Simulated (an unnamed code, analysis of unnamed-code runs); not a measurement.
# The vacancy V_S (F centre) in MgS (Fm-3m) at charge +1, part 2 of 2

How does the lattice of MgS (Fm-3m) respond to V_S (F centre) at charge +1, and which states lie at the filling edge? The model is a cell of 54 host atoms with 1 S taken out.

unnamed code; plane-wave PAW DFT, PBEsol; relaxation and single points of a defect supercell at fixed charge in a uniform background.

So far: Starting point; Geometry, PBEsol.

**3. Levels and charges at this geometry**

Level of this step: plane-wave PAW DFT, PBEsol; single point of a charged defect supercell on the structure relaxed with PBEsol (unnamed code).

Defect states can disperse in a cell of this size, so the energy is taken again at a 2×2×2 shifted mesh, on the relaxed structure. This run also reports how far each state near the gap is spread, and the spin density at the nuclei.

The sampling is now a 2×2×2 shifted mesh.

Input file qp1_M1.point/input.yaml:

```yaml
crystal:
  checkpoint: "../qp1_M1.relax_smeared.run"
  host: checkpoint
total_charge: 1
basis:
  ecutwfc: 420
  xc_grid: 2
hamiltonian:
  xc: pbesol
kpoints:
  mp_grid: { grid: [2, 2, 2], shift: [0.5, 0.5, 0.5] }
magnetization:
  spin_polarized: true
  initial_magnetization: 1
  spin_locking: { lock_magnetization: hard }
scf:
  occupations: { method: fermi_dirac, width: 0.01 }
  max_iter: 100
output:
  forces: true
  eigenvalues: true
  charged_corrections:
    epsilon: 5.53
    static_epsilon: 14.81
    defect_position: [0.5, 0.5, 0.5]
  eigenstates: { localisation: true }
  populations: true
  efg: {}
  band_densities: [{ bands: [v1, v1] }, { bands: [c1, c1] }]
  write_density: true
  write_potential: true
  volumetric_format: npy
  elf: true
checkpoint:
  read: "../qp1_M1.relax_smeared.run"
  write: "../qp1_M1.point.run"
  compress: false
  write_wavefunctions: false
  write_every: 100000
```

The run is started by

```sh
> dft run input.yaml --threads 4 --pin off --max-ram 7536MiB --backend cpu --events-out ev --progress --plain --runs-dir out
```

Numbers of over 12 decimals in the logs are rounded to 6 here.

Log:

```text
[...]
crystal.checkpoint: the structure is that of <dir>, a `relax` run, at its step 4: its result, under pbesol at a charge of 1 e; 53 atoms read, 0 with a starting moment; crystal.structure_sha256 for this input is
[...]
Crystal: 53 atoms, lattice volume = 939.271 Å³
Basis set: ecut = 420 eV, 18197 PW (Γ), exchange–correlation on 150×150×150 points (8 copies of the dense FFT grid, shifted against one another)
Bands: 266, of which v1, the nominal top of the filled ones, is band 213 counted from 1 (212 counted from 0)
Symmetry: 1 space group operations
[...]
k-points: 4 of 8 (time reversal used)
[...]
Starting moments: Σ|m| = 1 μB on 53 of 53 sites; this step starts from the density that it was given
[...]
SCF iter   7: F=-74716.798199 eV  HF=-74716.798199 eV  |F-HF|=7.74e-9  |Δ(HF+E_count)|=   1.98e-8  Δρ=4.33e-7 (↑4.14e-7 ↓4.33e-7)  dr2=1.33e-8  dr2_m=3.70e-11  M=1.000 μB ∫|m|=1.021 μB  ethr=2.35e-11  ⟨swp⟩=16.1  Hψ=16218  notcnv=0
SCF 1 converged in 7 iterations: F = -74716.798199 eV  dr2 = 1.33e-8
[...]
SCF converged after 7 iterations
Stability checked in part: among states of this total moment the steps that led to this state did not find it unstable. No probe was made; neither looks for a lower state of another moment (fixed_total_moment; see scf.lower_state_search)
Magnetization: 1.0000 μB (213.0000 up, 212.0000 down)
Absolute magnetization: 1.0202 μB (∫|ρ↑−ρ↓|, with the PAW one-centre terms)
[...]
Per-site moments (μB) at R_I (Å): [(-3.935247052102147e-5, 1.058537), (0.000110228, 1.067142), (0.00167764, 1.066951), [... 50 left out ...]
Free energy (F): -74716.798199 eV
[...]
Internal energy: -74716.798199 eV  (E = F + TS)
E sigma→0 (E₀):  -74716.798199 eV
Fermi energy:    8.184073 (↑ 8.650616, ↓ 7.311520) eV
[...]
--- Forces (eV/Å), atoms counted from 1 ---
  atom   1  Mg     0.00103511     0.00056357     0.00113475
  atom   2  S     -0.00357205    -0.00510143    -0.00141735
  [... 25 atoms left out ...]
  atom  28  Mg    -0.00236513    -0.00298954     0.05435471
  atom  29  S      0.01310011     0.01935835     0.00511823
  [... 2 atoms left out ...]
  atom  32  Mg    -0.00426488     0.05508204    -0.00171612
  [... 1 atom left out ...]
  atom  34  Mg    -0.05428970     0.00047755     0.00072436
  [... 4 atoms left out ...]
  atom  39  S     -0.01729654     0.01111306     0.00306105
  [... 3 atoms left out ...]
  atom  43  S     -0.01473694    -0.00028352     0.01958211
  atom  44  Mg     0.05536710    -0.00120559    -0.00351089
  atom  45  S      0.00247286     0.01415424     0.01789847
  atom  46  Mg     0.00117161    -0.05600447    -0.00231888
  [... 3 atoms left out ...]
  atom  50  Mg     0.00160369     0.00198979    -0.05615803
  [... 3 atoms left out ...]
  max |Σ_I F_I| component: 3.10e-7 eV/Å
--- PAW observables at the nuclei: V_zz in 10²¹ V/m², potentials from the cell's mean, atoms counted from 1 ---
  [... 54 lines on atoms farther from the defect left out ...]
  atom  28  Mg V_zz =    +0.835165   η = 0.0169   by run symmetry: allowed
            electrostatic potential = -1100.639426 V   contact ρ = 7762.449078 e/Å³   contact ρ_s (e/Å³): all electrons +0.226909, valence +0.224703
  atom  29  S  V_zz =    +1.471406   η = 0.4408   by run symmetry: allowed
[...]
atom  32  Mg V_zz =    +0.837974   η = 0.0200   by run symmetry: allowed
[...]
atom  34  Mg V_zz =    +0.839714   η = 0.0424   by run symmetry: allowed
[...]
atom  39  S  V_zz =    +1.383502   η = 0.5335   by run symmetry: allowed
[...]
atom  43  S  V_zz =    +1.381672   η = 0.5290   by run symmetry: allowed
[...]
atom  44  Mg V_zz =    +0.837024   η = 0.0328   by run symmetry: allowed
[...]
atom  45  S  V_zz =    +1.464747   η = 0.4409   by run symmetry: allowed
[...]
atom  46  Mg V_zz =    +0.838069   η = 0.0160   by run symmetry: allowed
[...]
atom  50  Mg V_zz =    +0.839385   η = 0.0167   by run symmetry: allowed
[...]
--- Charged-cell corrections in eV (Makov–Payne, q = +1.000 e, ε = 5.530 of the electrons, 14.810 with the ions) ---
[...]
E_corr1          = +0.383978  (monopole, q²α_M/2εL)
  F Makov-Payne    = n/a  (the rows are of the electrons' constant alone; dft place-levels tells what screens the charge)
[...]
--- Band table (eV; the first three rows and the last of 8) ---
[...]
[... further k-points left out ...]
--- Löwdin populations: 53 sites ---
  site symbol       q [e]    m [muB]
     0     Mg      8.5505     0.0009
     1      S      7.2754     0.0001
  [... 25 atoms left out ...]
    27     Mg      8.6157     0.0660
    28      S      7.2695     0.0117
  [... 2 atoms left out ...]
    31     Mg      8.6155     0.0657
  [... 1 atom left out ...]
    33     Mg      8.6155     0.0658
  [... 4 atoms left out ...]
    38      S      7.2696     0.0125
  [... 3 atoms left out ...]
    42      S      7.2696     0.0125
    43     Mg      8.6155     0.0658
    44      S      7.2695     0.0117
    45     Mg      8.6155     0.0658
  [... 3 atoms left out ...]
    49     Mg      8.6153     0.0656
  [... 3 atoms left out ...]
  spilling = 0.010340 (of n_electrons = 425.000000)
--- Band densities, each state counted as filled ---
  window                                       electrons  max residual (eV)  cut levels
  bands: [v1, v1]                    1.000000 + 1.000000             1.3e-4           0
  bands: [c1, c1]                    1.000000 + 1.000000             2.2e-4           0
```

Wall time 2.2 min (4 threads of Arm Neoverse V2, shared host); peak memory 4.8 GiB.

Under PBEsol at a 2×2×2 shifted mesh the largest force component on this structure is 0.06 eV/Å.

From eigenstates.tsv, first k-point; energies on the run's zero. The participation number counts the atoms that a state is spread over, of 53; bands count from 0.

```
spin  band  energy (eV)  occupation  participation  largest share on  share
down   206        5.774        1.00           23.0               S20   0.09
down   207        5.804        1.00           28.9               S16   0.05
down   208        5.904        1.00           30.1                S2   0.05
down   209        5.904        1.00           30.1                S2   0.05
down   210        6.166        1.00           29.7               S35   0.05
down   211        6.166        1.00           29.7                S4   0.05
down   212        8.450        0.00           15.9              Mg28   0.10
down   213        9.909        0.00           37.2               Mg1   0.07
down   214        9.925        0.00           36.5              Mg42   0.06
down   215        9.925        0.00           36.5              Mg38   0.06
down   216       10.147        0.00           36.8              Mg27   0.06
  up   207        5.798        1.00           29.0               S16   0.05
  up   208        5.898        1.00           30.3                S2   0.05
  up   209        5.898        1.00           30.3                S2   0.05
  up   210        6.160        1.00           29.5               S35   0.05
  up   211        6.160        1.00           29.5                S4   0.05
  up   212        7.585        1.00           14.3              Mg28   0.10
  up   213        9.816        0.00           34.3               Mg1   0.05
  up   214        9.909        0.00           37.5              Mg42   0.06
  up   215        9.909        0.00           37.5              Mg38   0.06
  up   216       10.079        0.00           34.6              Mg27   0.06
  up   217       10.210        0.00           37.8              Mg15   0.06
```

Under PBEsol at the first k-point of a 2×2×2 shifted mesh, the highest filled state is spin up, spread over 14 of 53 atoms, and the lowest empty one, 0.87 eV above it, is spin down, spread over 16 of 53 atoms.

Valence electrons by atom (Löwdin), nearest atoms first, with the excess over far atoms of the same element, which can also hold differences between inequivalent host sites (the log counts sites from 0):

```
atom  distance from the centre (Å)  electrons  excess
Mg46                          2.70      8.615   0.057
Mg44                          2.70      8.616   0.057
Mg50                          2.70      8.615   0.057
Mg28                          2.70      8.616   0.057
Mg34                          2.71      8.615   0.057
Mg32                          2.71      8.615   0.057
 S45                          3.62      7.270  -0.011
 S39                          3.62      7.270  -0.011
```

The atoms' spheres hold 0.24 of the 1 μB, none over 0.02 μB.

Isotropic hyperfine couplings from the contact spin densities (Fermi contact term with core polarisation, no dipolar part), the largest:

```
atom  isotope  distance from the centre (Å)  contact spin density (e/Å³)  A (MHz)
Mg28     25Mg                          2.70                        0.227     -9.2
Mg44     25Mg                          2.70                        0.226     -9.2
Mg34     25Mg                          2.71                        0.225     -9.1
Mg46     25Mg                          2.70                        0.225     -9.1
Mg32     25Mg                          2.71                        0.225     -9.1
Mg50     25Mg                          2.70                        0.224     -9.1
 S22      33S                          3.62                        0.134      6.8
 S29      33S                          3.62                        0.134      6.8
 S45      33S                          3.62                        0.134      6.8
 S10      33S                          3.63                        0.134      6.8
```

Spin density in the ac plane at fractional y = 0.500, through the centre, with atoms of S within 0.45 Å of it.

Ten even steps from '_' (-0.01 × 1e-2 e/Å³) to '@' (3.67 × 1e-2 e/Å³), each cell a mean:
```
______________________________________________________________
____....____________________......____________________________
____..::..____________________....____________________________
______________________________________________________________
____________....______________________________________________
______________________________________________________________
______________________......__________________________________
__________________..::--------::..____________________________
__________________::--==++**++++--::..________________________
__________________::==++####%%##**++--..______________________
__________________..--**##%%@@@@%%##++--..____________________
____....__________..::++##%%@@@@@@@@##++--..__________......__
____......__________..--++##@@@@@@@@%%**==::____________....__
______________________..--++##%%%%%%%%**++--..________________
________________________..--==****####**==--..________________
__________________________..::--====++==--::..________________
________________________________..::::::....__________________
______________________________________________________________
____________________________..__________________....__________
________________________________________________..____________
____________________________....______________________....____
____________________________......____________________......__
______________________________....______________________....__
______________________________________________________________
```
Columns run along a (11.0 Å), rows up along c (11.0 Å). Atoms in or near the plane, at fractional coordinates: S at (0.17, 0.17), S at (0.17, 0.50), S at (0.17, 0.83), S at (0.50, 0.17), S at (0.50, 0.83), S at (0.83, 0.17), S at (0.83, 0.50), S at (0.83, 0.83).

Electrostatic potential energy in the ac plane at fractional y = 0.500, through the centre, with atoms of S within 0.45 Å of it. With pseudopotentials it is smooth inside the atoms' cores, unlike the true potential.

Values in eV, 13 rows by 16 columns, each cell a mean:
```
  9   7   6   9   9  10   8   5   9   9   9   9   5   7   9   9
  9  -8 -24 -10   8  10   1 -25 -16   6  10   6 -20 -22  -1   9
 10   3 -20 -26   1  10   7 -15 -27  -8   9   9  -5 -23 -19   7
  9   9   7   1   6  10   9   8   2   4   9   9   9   5   3   9
 10   9   9  10   9  10  10  10  10   9  10   9   8   9   9   9
  9  -5 -17  -1   9  10  11  11  11  10  10   6 -15 -12   6   9
 10  -2 -25 -25   3  10  10  11  11  11  10   8 -16 -25 -15   8
  9   9   1  -9   4   9  10  10  11  11  10   9   7  -5  -5   8
 10   9  10   9   9  10   9  10  10  10  10  10   9  10   9  10
  9   0  -4   7   9   9   4  -7   2   9  10   7  -6  -1   9   9
  9  -9 -26 -19   7  10   2 -26 -24   0  10   7 -21 -25  -9   9
  9   7 -11 -20   2   9   9  -3 -18  -5   9   9   3 -16 -12   8
  9   9   9   8   9  10   9  10   9   8  10   9  10   9   8   9
```
Columns run along a (11.0 Å; values clipped at the 3rd and 97th percentile), rows up along c (11.0 Å). Atoms in or near the plane, at fractional coordinates: S at (0.17, 0.17), S at (0.17, 0.50), S at (0.17, 0.83), S at (0.50, 0.17), S at (0.50, 0.83), S at (0.83, 0.17), S at (0.83, 0.50), S at (0.83, 0.83).

Valence density in the ac plane at fractional y = 0.500, through the centre, with atoms of S within 0.45 Å of it. It is the smooth field of the valence electrons, not physical close to the nuclei.

Ten even steps from '0' (0.0 e/Å³) to '9' (1.1 e/Å³), each cell a mean:
```
0011100000001111000000111100000
0135532000013554210001246531000
0259996310014899731001379985200
0149738731013883783100269449520
0026967951001586696200137869831
0002589852000147886210013688731
0000123431000012343100000123321
0000000110000000011000000000100
0111110000000000000000111100000
0135542000000000000001246531000
0259997310000000000001379985200
0148737731000000000000279459510
0025867951000000000000137869731
0001478852000000000000013688631
0000123321000000000000000123321
0000000110000000000000000000100
0111100000001211000000111100000
0245542000013565310001356531000
0259986310014898841001379885200
0159638730013883684100279459520
0026968951001487796200137869731
0002478842000136885210012588631
0000123321000001232100000123311
0000000100000000000000000000000
```
Columns run along a (11.0 Å), rows up along c (11.0 Å). Atoms in or near the plane, at fractional coordinates: S at (0.17, 0.17), S at (0.17, 0.50), S at (0.17, 0.83), S at (0.50, 0.17), S at (0.50, 0.83), S at (0.83, 0.17), S at (0.83, 0.50), S at (0.83, 0.83).

From the caveats of place-levels on the PBEsol run of this state at a 2×2×2 shifted mesh, each cut to its opening words:

- charge +1 (1 μB): its alignment with the host at atomic sites is doubtful: the cell is too small to show whether the defect's potential has decayed: take a larger one

**4. What came out**

```
charge                                                                 : +1
total moment                                                           : 1.00 μB, locked in the input
energy gained in the first finished relaxation of this state as set up : 0.69 eV, from the randomly displaced start
largest displacement from the ideal sites                              : 0.11 Å
atoms nearest to the centre                                            : Mg 2.70, Mg 2.70, Mg 2.70, Mg 2.70, Mg 2.71, Mg 2.71 Å
highest filled state at the first k-point                              : spin up, spread over 14 of 53 atoms
lowest empty state at the first k-point                                : 0.87 eV above it, spin down, spread over 16 of 53 atoms
largest contact hyperfine coupling                                     : -9.2 MHz (25Mg, Mg28)
```

What this shows: At charge +1 the cell relaxes by 0.69 eV from its start (a figure that depends in part on that start) in its first finished relaxation; after the last one (PBEsol) atoms stand up to 0.11 Å from the ideal sites; at the first k-point the highest filled state is spread over 14 of 53 atoms and the lowest empty one lies 0.87 eV above it. place-levels (PBEsol) holds charge +1 at 1 μB. The energy fell by 0.688 eV from the randomly displaced start; against the sites as typed, Mg50 ends farthest off, by 0.11 Å, once the mean shift is taken out. Against a neutral run at the same places, place-levels reads the difference in charge as narrow (1.01 Å where it is widest against the cell, wide from 1.55 Å); the carrier so read can be that of either run. What this leaves open: PBEsol makes the gap too small and tends to spread out bound carriers.

[Logs are printed without paths, hosts, clocks, repeated set-up lines and the standing remarks that a program may print on its own settings, such as how far it seeks lower states.]

[Hosts, paths, dates, database ids (printed as entryN), source tags and the programs' standing remarks are cut or masked in the printed files.]

[A defect's name tells the site on which it was built; relaxed atoms can leave that site.]

[For some hosts the program warned that the k-mesh of the response run may be too coarse for force constants and the static dielectric constant; such warnings are not shown here.]
